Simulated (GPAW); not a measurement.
# SnS: G0W0 with GPAW, start to end, part 2 of 2

Aim: the G0W0 gap of SnS on PBE, step by step.

GPAW 26.7.0; PBE and many-body steps on it, plane waves. Known limits of the many-body steps: not at the basis limit; no spin-orbit coupling.

So far. Step 3 (Bands along the symmetry lines): The gap is 1.523 eV, as in the run before at this level. Step 4 (Empty states on the mesh, 6×4×1 mesh, 263 bands): On this mesh the gap is 1.639 eV. The earlier step found 1.523 eV, so this mesh misses an edge.

### 5. Screening and self-energy, 6×4×1 mesh, 117 bands, screening to 36 eV

G0W0 replaces the xc potential by the self-energy, built once from these orbitals. Only a window of levels is corrected, while the sums run over the empty bands that the input names.

This step: G0W0 on PBE, plane waves, PAW.

run.py

```python
import json
import numpy as np
from gpaw.mpi import world
from gpaw.response.g0w0 import G0W0

gw = G0W0('full.gpw',
    filename='gw',
    kpts=[0],
    bands=(18, 22),
    ecut=36,
    nbands=117,
    truncation='2D',
    integrate_gamma='sphere',
    q0_correction=True,
    frequencies={'type': 'nonlinear', 'domega0': 0.15, 'omega2': 15.0},
    eta=0.1,
    nblocksmax=True)
gw.calculate()
res = {mode: {k: v for k, v in r.items() if k != 'sigma_eskwn'}
       for mode, r in gw.all_results.items()}

if world.rank == 0:
    with open('result.json', 'w') as f:
        json.dump(res, f, default=lambda x: x.tolist())
```

Run with:

```bash
> mpirun -n 8 gpaw python run.py
```

Numbers of over 12 decimals in the logs are rounded to 6 here.

The program printed:

```text
Using integrator: PointIntegrator
NonLinearFrequencyDescriptor(from 0.000 to 52.615 eV, 144 points)
Nonperiodic BCs:  [False False  True]
Using integrator: PointIntegrator
NonLinearFrequencyDescriptor(from 0.000 to 52.615 eV, 144 points)
Nonperiodic BCs:  [False False  True]
Applying analytical 2D correction to W:
    Evaluating Gamma point contribution to W on a 19x27x1 grid
  ___  _ _ _
 |   || | | |
 | | || | | |
 |__ ||_____|
 |___|

BZ k-points: Symmetries present (total): 1

  [... matrices ...]
24 k-points: 6 x 4 x 1 Monkhorst-Pack grid + [1/12,1/8,0.000000]
14 k-points in the irreducible part of the Brillouin zone
       k-points in crystal coordinates                weights
   0:     0.00000000    0.00000000    0.00000000          1/24
   1:     0.00000000    0.25000000    0.00000000          2/24
   2:     0.00000000    0.50000000    0.00000000          1/24
   3:     0.16666667   -0.25000000    0.00000000          2/24
   4:     0.16666667    0.00000000    0.00000000          2/24
   5:     0.16666667    0.25000000    0.00000000          2/24
   6:     0.16666667    0.50000000    0.00000000          2/24
   7:     0.33333333   -0.25000000    0.00000000          2/24
   8:     0.33333333    0.00000000    0.00000000          2/24
   9:     0.33333333    0.25000000    0.00000000          2/24
          ...
  13:     0.50000000    0.50000000    0.00000000          1/24

Distributing spins, k-points and bands (1 x 1 x 4) over 1 process
Number of blocks: 8

Quasi particle states:
k-points (IBZ indices): [0]
Band range: (18, 22)
  [... matrices ...]
Computational parameters:
Plane wave cut-off: 36 eV
Number of bands: 117
Coulomb cutoff: 2D
Broadening: 0.1 eV

fxc modes: GW
Kernel: RPA
Using full-frequency real axis integration
Summing all q:

Calculating screened Coulomb potential
2D Coulomb truncation
NonLinearFrequencyDescriptor(from 0.000 to 52.615 eV, 144 points)
Removing empty qpoint cache files...

Calculating chi0 body with:
    Ground state adapter containing:
    Number of spins: 1
    Number of kpoints: 24
    Number of irreducible kpoints: 14
    Number of completely occupied states: 20
    Number of partially occupied states: 20
    Occupied states memory: 10.25390625 M / cpu

    Linear response parametrization:
    q_c: [1.3877787807814457e-17, 0.0, 0.0]
    Number of frequency points: 144
    Planewave cutoff: 36.0
    Number of bands: 117
    Number of planewaves: 103
    Broadening (eta): 0.1
    comm.size: 8
    kncomm.size: 1
    blockcomm.size: 8

    Memory estimate of potentially large arrays:
        chi0_wGG: 2.913849 M / cpu
Integrating chi0 body.

Symmetries of q_c:
    Direct symmetries (Uq -> q): 1
    Indirect symmetries (TUq -> q): 1
In total 2 allowed symmetries.

  [... matrices ...]
14 groups of equivalent kpoints. 41.666667% reduction.

Integral kind: spectral function
Integrating chi0 head and wings.

Symmetries of q_c:
    Direct symmetries (Uq -> q): 1
    Indirect symmetries (TUq -> q): 1
In total 2 allowed symmetries.

  [... matrices ...]
14 groups of equivalent kpoints. 41.666667% reduction.

Integral kind: spectral function wings

Calculating chi0 body with:
    Ground state adapter containing:
    Number of spins: 1
    Number of kpoints: 24
    Number of irreducible kpoints: 14
    Number of completely occupied states: 20
    Number of partially occupied states: 20
    Occupied states memory: 10.25390625 M / cpu

[... the further q-points ...]

Results:
f:      Occupation numbers
eps:     KS-eigenvalues [eV]
vxc:     KS vxc [eV]
exx:     Exact exchange [eV]
sigma:   Self-energies [eV]
dsigma:  Self-energy derivatives
Z:       Renormalization factors
qp:      QP-energies [eV]

k-point 0 (0): (0.000, 0.000, 0.000)                GW
band       f     eps     vxc     exx   sigma  dsigma       Z      qp
                                                                   GW
  18   1.000  -2.200 -13.768 -16.635   2.466  -0.411   0.709  -2.484
  19   1.000  -0.567 -15.103 -17.066   1.805  -0.355   0.738  -0.684
  20   0.000   1.072  -8.963  -5.601  -2.467  -0.292   0.774   1.765
  21   0.000   2.735 -10.677  -6.519  -3.091  -0.318   0.758   3.544
```

It took 2.7 min on 8 MPI ranks of Arm Neoverse V1, shared host; peak memory 2.8 GiB; 16 min of CPU time.

This step gave:

```
G0W0 gap on the points computed              : 2.449 eV
least direct G0W0 gap on the computed points : 2.449 eV
Z at the valence top                         : 0.7382
Z at the conduction bottom                   : 0.7738
starting gap on the mesh                     : 1.639 eV
k of the valence top                         : 0, 0, 0
k of the conduction bottom                   : 0, 0, 0
```

The gap on the mesh goes from 1.64 eV to 2.45 eV, a correction of +0.81 eV. The start differs from the 1.52 eV found before because the two sample other k points.

Limits: finite bands, cutoff and mesh; no spin-orbit coupling. v1 is the top filled band, c1 the lowest empty one. The levels before and after the correction (eV, zero at the valence-band top of each column):

|  | conduction bottom | valence top |
| --- | --- | --- |
| Kohn-Sham | 1.64 | 0.00 |
| G0W0 | 2.45 | 0.00 |

|  | level | energy (eV) |
| --- | --- | --- |
| Kohn-Sham | Γ v2 | -1.633 |
| Kohn-Sham | Γ v1 | 0.000 |
| Kohn-Sham | Γ c1 | 1.639 |
| Kohn-Sham | Γ c2 | 3.302 |
| G0W0 | Γ v2 | -1.800 |
| G0W0 | Γ v1 | 0.000 |
| G0W0 | Γ c1 | 2.449 |
| G0W0 | Γ c2 | 4.228 |

### 6. Where the time went

Times are wall times on 8 MPI ranks of Arm Neoverse V1, shared host. The host was busy with other work, so they are no guide to cost.

| step | time | share | memory (GiB) |
| --- | --- | --- | --- |
| ground state | 47 s | 9 % | 1.5 |
| bands along the symmetry lines | 92 s | 17 % | 1.6 |
| empty states on the mesh | 4 min | 44 % | 2.5 |
| screening and self-energy | 2.7 min | 30 % | 2.8 |

### 7. Summary of results

```json
{
  "PBE gap": "1.52 eV, indirect",
  "G0W0 gap on the mesh": "2.45 eV",
  "G0W0 gap over the zone (rigid shift)": "2.33 eV",
  "GW settings": "6×4×1 mesh, 117 bands, screening to 36 eV, full frequency, Hilbert transform",
  "known limits": "not at the basis limit; no spin-orbit coupling"
}
```

What this shows: G0W0 moves the gap on the mesh from 1.64 eV to 2.45 eV (+0.81 eV), with Z of 0.74 and 0.77 at the edges. The mesh misses the band edges by 0.12 eV in all; a rigid shift gives 2.33 eV for the zone. Only 1 of the mesh's irreducible points was corrected, so a valley elsewhere could overtake. Bands and cutoff are finite, so the gap is not at the basis limit. The miss can reach some tenths of an eV and take either sign; the mesh is an error of its own. These stock PAW sets were not made for GW. In the G0W0 run levels were corrected at 1 k point alone, so a gap called «on the mesh» is the least over those, and an edge elsewhere would be missed. A denser mesh or path gives a starting gap of 1.52 eV: the GW mesh misses a band edge, so its gaps are not the fundamental one. Mesh or cutoff lie under what a gap needs, so these runs test behaviour and cost; their gaps are not to be quoted. The many-body steps are scalar-relativistic: spin-orbit coupling is not in them.

[Paths, hosts, dates, memory and timing lines, banners, echoed tables and standing remarks are left out of the program output.]

[Logs are printed without paths, hosts, clocks, repeated set-up lines and the standing remarks that a program may print on its own settings, such as how far it seeks lower states.]

[Runs of the session that timed out or met a known fault of the program may be left out.]

[Hosts, paths, dates, database ids (printed as entryN), source tags and the programs' standing remarks are cut or masked in the printed files.]
